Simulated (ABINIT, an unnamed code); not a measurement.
**BaSnF6 (R-3): G0W0 on several meshes in ABINIT**

Wanted: mesh dependence and cost of G0W0 for BaSnF6 (R-3).

Main program and level: ABINIT 10.8.3; PBEsol and many-body steps on it, plane waves.

Most raw output is cut from this account.

### 1. Set-up

The structure is trigonal, space group R-3 (No. 148). The conventional cell has a = 7.403 Å, b = 7.403 Å, c = 7.406 Å, α = 90.00°, β = 90.00°, γ = 120.00°. Ba has 12 F at 2.80 to 2.93 Å nearest. Sn has 6 F at 1.98 Å nearest. Nearest to F lie 1 Sn at 1.98 Å and 2 Ba at 2.80 to 2.93 Å. Farther neighbours and most contacts between anions are not listed.

The cell and positions are those that the Materials Project relaxed with its own functionals (PBE, PBE+U or r2SCAN), kept fixed. Spin-orbit coupling is left out unless a step names it.

### 2. Empty states on the mesh, 2×2×2 mesh, 245 bands

This step: ABINIT 10.8.3; DFT, PBEsol, plane waves, norm-conserving pseudopotentials.

The sums over transitions need many empty states on a uniform mesh; this step solves for them.

File run.abi:

```
acell 3*1.0 Angstrom
rprim 
  3.701286472037 2.136938740979 2.468737320700
  -3.701286472037 2.136938740979 2.468737320700
  0.000000000000 -4.273877481957 2.468737320700
ntypat 3
znucl 56 50 9
natom 8
typat 1 2 3 3 3 3 3 3
xred 
  0.000000000000 0.000000000000 0.000000000000
  0.500000000000 0.500000000000 0.500000000000
  0.270237980000 0.163880790000 0.569378450000
  0.569378450000 0.270237980000 0.163880790000
  0.836119210000 0.430621550000 0.729762020000
  0.430621550000 0.729762020000 0.836119210000
  0.729762020000 0.836119210000 0.430621550000
  0.163880790000 0.569378450000 0.270237980000
pp_dirpath "pseudos"
pseudos "Ba.upf, Sn.upf, F.upf"
ecut 36
ngkpt 2 2 2
nshiftk 1
shiftk 0 0 0
kptopt 1
chksymbreak 0
iscf -2
irdden 1
istwfk *1
nband 245
nbdbuf 22
tolwfr 1e-09
nstep 60
prtvol 0
indata_prefix "in"
outdata_prefix "out"
tmpdata_prefix "tmp"
```

Launch:

```
$ OMP_NUM_THREADS=1 mpirun -n 4 abinit run.abi > log
```

Run time: 86 s. Hardware: 4 MPI ranks of Arm Neoverse V2, shared host; peak memory 0.53 GiB.

This step gave:

```yaml
gap: 5.296 eV
k_of_the_valence_top: 0.5, 0, 0
k_of_the_conduction_bottom: 0, 0, 0
least_direct_gap: 5.308 eV
k_points_computed: 4
lowest_point_of_the_top_converged_band_above_the_valence_top: 76.5113 eV
```

On this mesh the gap is 5.296 eV.

The density comes from a self-consistent run that is not shown.

### 3. Screening, 2×2×2 mesh, 110 bands, screening to 114.3 eV

The RPA dielectric matrix is built and inverted for each q.

This step: RPA screening on PBEsol, plane waves, norm-conserving pseudopotentials.

Changes to run.abi since step 2:

```diff
@@ -26,10 +26,11 @@
 chksymbreak 0
-iscf -2
-irdden 1
 istwfk *1
-nband 245
-nbdbuf 22
-tolwfr 1e-09
-nstep 60
-prtvol 0
+occopt 1
+irdwfk 1
+optdriver 3
+nband 110
+ecuteps 4.2
+inclvkb 2
+awtr 1
+symchi 1
 indata_prefix "in"
```

Run time: 31 s. Hardware: 4 MPI ranks; peak memory 1.3 GiB.

This step gave:

* ε∞ with local fields, on this mesh, along the program's q direction: 2.423
* the same without local fields: 2.640
* plasma frequency: 27.87 eV
* plane waves in the screening matrix: 335

Local fields lower ε∞ by 8 %. On a Γ-centred mesh this coarse the value itself is usually too large, while a short band sum pulls it down.

### 4. 2×2×2

The self-energy is evaluated for the states that the input lists, and the levels follow from it, in one-shot runs by the linearised quasiparticle equation.

This step: G0W0 on PBEsol, plane waves, norm-conserving pseudopotentials.

Changes to run.abi since step 3:

```diff
@@ -29,8 +29,17 @@
 irdwfk 1
-optdriver 3
+optdriver 4
 nband 110
+gwcalctyp 0
+ecutsigx 36
+symsigma 1
+nkptgw 2
+kptgw 
+  0.5000000000 0.0000000000 0.0000000000
+  0.0000000000 0.0000000000 0.0000000000
+bdgw 
+  32 35
+  31 36
 ecuteps 4.2
-inclvkb 2
-awtr 1
-symchi 1
+irdscr 1
+ppmodel 1
 indata_prefix "in"
```

Run time: 11 s. Hardware: 4 MPI ranks; peak memory 0.89 GiB.

Numbers from this step:

```
G0W0 gap on the points computed              : 8.908 eV
starting gap on the mesh                     : 5.296 eV
k of the valence top                         : 0.5, 0, 0
k of the conduction bottom                   : 0, 0, 0
Z at the valence top                         : 0.802
Z at the conduction bottom                   : 0.865
least direct G0W0 gap on the computed points : 8.947 eV
```

The gap on the mesh goes from 5.30 eV to 8.91 eV, a correction of +3.61 eV.

### 5. Empty states on the mesh, 4×4×4 mesh, 120 bands

This step: DFT, PBEsol, plane waves, norm-conserving pseudopotentials.

Changes to run.abi since step 4:

```diff
@@ -21,3 +21,3 @@
 ecut 36
-ngkpt 2 2 2
+ngkpt 4 4 4
 nshiftk 1
@@ -26,20 +26,10 @@
 chksymbreak 0
+iscf -2
+irdden 1
 istwfk *1
-occopt 1
-irdwfk 1
-optdriver 4
-nband 110
-gwcalctyp 0
-ecutsigx 36
-symsigma 1
-nkptgw 2
-kptgw 
-  0.5000000000 0.0000000000 0.0000000000
-  0.0000000000 0.0000000000 0.0000000000
-bdgw 
-  32 35
-  31 36
-ecuteps 4.2
-irdscr 1
-ppmodel 1
+nband 120
+nbdbuf 10
+tolwfr 1e-09
+nstep 60
+prtvol 0
 indata_prefix "in"
```

Wall time 1.9 min (4 MPI ranks); peak memory 0.55 GiB.

Numbers from this step:

```yaml
gap: 5.296 eV
k_of_the_valence_top: 0.5, 0, 0
k_of_the_conduction_bottom: 0, 0, 0
least_direct_gap: 5.308 eV
k_points_computed: 14
lowest_point_of_the_top_converged_band_above_the_valence_top: 42.24 eV
```

On this mesh the gap is 5.296 eV.

### 6. Screening, 4×4×4 mesh, 110 bands, screening to 114.3 eV

This step: RPA screening on PBEsol, plane waves, norm-conserving pseudopotentials.

Changes to run.abi since step 5:

```diff
@@ -26,10 +26,11 @@
 chksymbreak 0
-iscf -2
-irdden 1
 istwfk *1
-nband 120
-nbdbuf 10
-tolwfr 1e-09
-nstep 60
-prtvol 0
+occopt 1
+irdwfk 1
+optdriver 3
+nband 110
+ecuteps 4.2
+inclvkb 2
+awtr 1
+symchi 1
 indata_prefix "in"
```

It took 6.9 min on 4 MPI ranks; peak memory 3 GiB; 27 min of CPU time.

Numbers from this step:

```yaml
eps_infinity_with_local_fields_on_this_mesh_along_the_program_s_q_direction: 2.409
the_same_without_local_fields: 2.625
plasma_frequency: 27.87 eV
plane_waves_in_the_screening_matrix: 335
```

### 7. 4×4×4

This step: G0W0 on PBEsol, plane waves, norm-conserving pseudopotentials.

Changes to run.abi since step 6:

```diff
@@ -29,8 +29,17 @@
 irdwfk 1
-optdriver 3
+optdriver 4
 nband 110
+gwcalctyp 0
+ecutsigx 36
+symsigma 1
+nkptgw 2
+kptgw 
+  0.5000000000 0.0000000000 0.0000000000
+  0.0000000000 0.0000000000 0.0000000000
+bdgw 
+  32 35
+  31 36
 ecuteps 4.2
-inclvkb 2
-awtr 1
-symchi 1
+irdscr 1
+ppmodel 1
 indata_prefix "in"
```

It took 36 s on 4 MPI ranks; peak memory 2.1 GiB; 2.4 min of CPU time.

This step gave:

| Item | Value |
| --- | --- |
| G0W0 gap on the points computed | 8.995 eV |
| starting gap on the mesh | 5.296 eV |
| k of the valence top | 0.5, 0, 0 |
| k of the conduction bottom | 0, 0, 0 |
| Z at the valence top | 0.8 |
| Z at the conduction bottom | 0.864 |
| least direct G0W0 gap on the computed points | 9.029 eV |

Against G0W0 in ABINIT (2×2×2 mesh, 110 bands, screening to 114.3 eV, Godby-Needs plasmon pole), the gap moves by +0.087 eV.

### 8. Side by side

Times are wall times on 4 MPI ranks of Arm Neoverse V2, shared host, good to a factor of about two. A run's time includes the screening step that it read.

| run | mesh | bands | screening cutoff (eV) | DFT gap (eV) | gap on the mesh (eV) | direct (eV) | ε∞ used | time |
| --- | --- | --- | --- | --- | --- | --- | --- | --- |
| 2×2×2 | 2×2×2 | 110 | 114.3 | 5.296 | 8.908 | 8.947 | 2.42 | 42 s |
| 4×4×4 | 4×4×4 | 110 | 114.3 | 5.296 | 8.995 | 9.029 | 2.41 | 7.5 min |

### 9. Results

* 2×2×2: 8.908 eV
* 4×4×4: 8.995 eV
* known limits: not at the basis limit; exchange with frozen shells missing; no spin-orbit coupling; coarse k mesh

What this shows: 4×4×4: +0.087 eV against 2×2×2. Bands and cutoff are finite, so the gap is not at the basis limit. The miss can reach some tenths of an eV and take either sign; the mesh is an error of its own. In the G0W0 runs levels were corrected at 2 k points alone, so a gap called «on the mesh» is the least over those, and an edge elsewhere would be missed. The 2×2×2 mesh is coarse for this cell, which bears on the long-range parts of exchange and screening. The norm-conserving file of at least one element keeps a d shell over frozen s and p shells of the same row. Exchange with those shells is missing from the self-energy, an error of 0.3 to 0.9 eV in cases checked, whose sign depends on which edge lies on those atoms. The many-body steps are scalar-relativistic: spin-orbit coupling is not in them.

[Paths, hosts, dates, memory and timing lines, banners, echoed tables and standing remarks are left out of the program output.]

[Logs are printed without paths, hosts, clocks, repeated set-up lines and the standing remarks that a program may print on its own settings, such as how far it seeks lower states.]

[Runs of the session that timed out or met a known fault of the program may be left out.]

[Hosts, paths, dates, database ids (printed as entryN), source tags and the programs' standing remarks are cut or masked in the printed files.]

[G0W0 gaps are taken among the corrected bands and points alone; a level outside them can change the order at an edge.]

[Where the unnamed code stands beside ABINIT at settings called matched, ABINIT's density can come from a denser mesh and the files from another edition; pairs whose starting gaps differed by over 0.03 eV were left out, so agreement reads better than it is.]
